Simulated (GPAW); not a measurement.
Computed results, one entry a study. Some values are withheld and marked by numbers in brackets.

**A GW chain in GPAW: BN (Fmm2)**

The structure is orthorhombic, space group Fmm2 (No. 42). The conventional cell has a = 2.503 Å, b = 6.991 Å, c = 4.332 Å, α = 90.00°, β = 90.00°, γ = 90.00°. Nearest to B lie 3 N at 1.44 Å. Nearest to N lie 3 B at 1.44 Å. Farther neighbours and most contacts between anions are not listed.

```xyz
2
Lattice="0.0000 3.4953 2.1661 1.2516 0.0000 2.1661 1.2516 3.4953 0.0000" Properties=species:S:1:pos:R:3 pbc="T T T"
B     1.2516    3.4953    0.0002
N     1.2516    3.4953    2.8881
```

- method: DFT, LDA, plane waves, PAW (and 1 further level or step)
- program: GPAW 26.7.0
- settings of one run: cutoff 600 eV, GPAW PAW setups 1.2.1 data release, 6×6×6 k-mesh, nbands 97
- cost: 4 runs, 7 min in all on 4 MPI ranks of Arm Neoverse N1, shared host (the runs of this entry)
- notes: The cell and positions are those that the Materials Project relaxed with its own functionals (PBE, PBE+U or r2SCAN), kept fixed. This is not the form that BN usually takes at ambient conditions. Bands and cutoff are finite, so the gap is not at the basis limit. The miss can reach some tenths of an eV and take either sign; the mesh is an error of its own. The 6×6×6 mesh is coarse for this cell, which bears on the long-range parts of exchange and screening.
- LDA gap: [1]
- G0W0 gap on the mesh: 5.21 eV
- G0W0 gap over the zone (rigid shift): 5.13 eV
- GW settings: 6×6×6 mesh, 40 bands, screening to 96 eV, Godby-Needs plasmon pole
- known limits: not at the basis limit; coarse k mesh

Q: Give the missing entries.

[1] LDA gap (BN): 3.58 eV, indirect. A denser mesh or path gives a starting gap of 3.58 eV: the GW mesh misses a band edge, so its gaps are not the fundamental one.

[Paths, hosts, dates, memory and timing lines, banners, echoed tables and standing remarks are left out of the program output.]

[Logs are printed without paths, hosts, clocks, repeated set-up lines and the standing remarks that a program may print on its own settings, such as how far it seeks lower states.]

[Runs of the session that timed out or met a known fault of the program may be left out.]

[Hosts, paths, dates, database ids (printed as entryN), source tags and the programs' standing remarks are cut or masked in the printed files.]
